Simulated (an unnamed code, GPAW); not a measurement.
BP (F-43m):

```
P B
1.0
     0.00000    2.26900    2.26900
     2.26900    0.00000    2.26900
     2.26900    2.26900    0.00000
P B
1 1
Direct
  0.75000 0.75000 0.75000
  0.00000 0.00000 0.00000
```

**Question.** How large are the leading components of χ(2) far below the gap, by density functional theory with LDA and PBE, without spin-orbit coupling?

**Answer.** By program:

```tsv
component	GPAW, LDA, without local fields, mesh 12×12×12 (pm/V)	unnamed code, PBE, with local fields (pm/V)
xyz	33.0	24.5
```

Sizes are given without sign. The space group F-43m has no centre of inversion. The columns differ in physics, since local fields as a rule lower χ(2), and sums over mesh points converge slowly, so differences of tens of per cent are common.

Wall times in the study that this comes from, which may hold more runs than are used here (BP, 2 atoms), on shared hosts:

| program | run | level | k-mesh | cutoff | hardware | wall time |
| --- | --- | --- | --- | --- | --- | --- |
| unnamed code | SCF and bands | PBE | 8×8×8 | 420 eV | 4 threads of Intel Xeon 6975P-C (Granite Rapids) | 1.3 s |
| unnamed code | dielectric response | PBE | 8×8×8 | 420 eV | 4 threads of Intel Xeon 6975P-C (Granite Rapids) | 10 s |

Each time is that of one step. Some steps read the files of earlier runs, which need not all be listed here.

[Logs are printed without paths, hosts, clocks, repeated set-up lines and the standing remarks that a program may print on its own settings, such as how far it seeks lower states.]
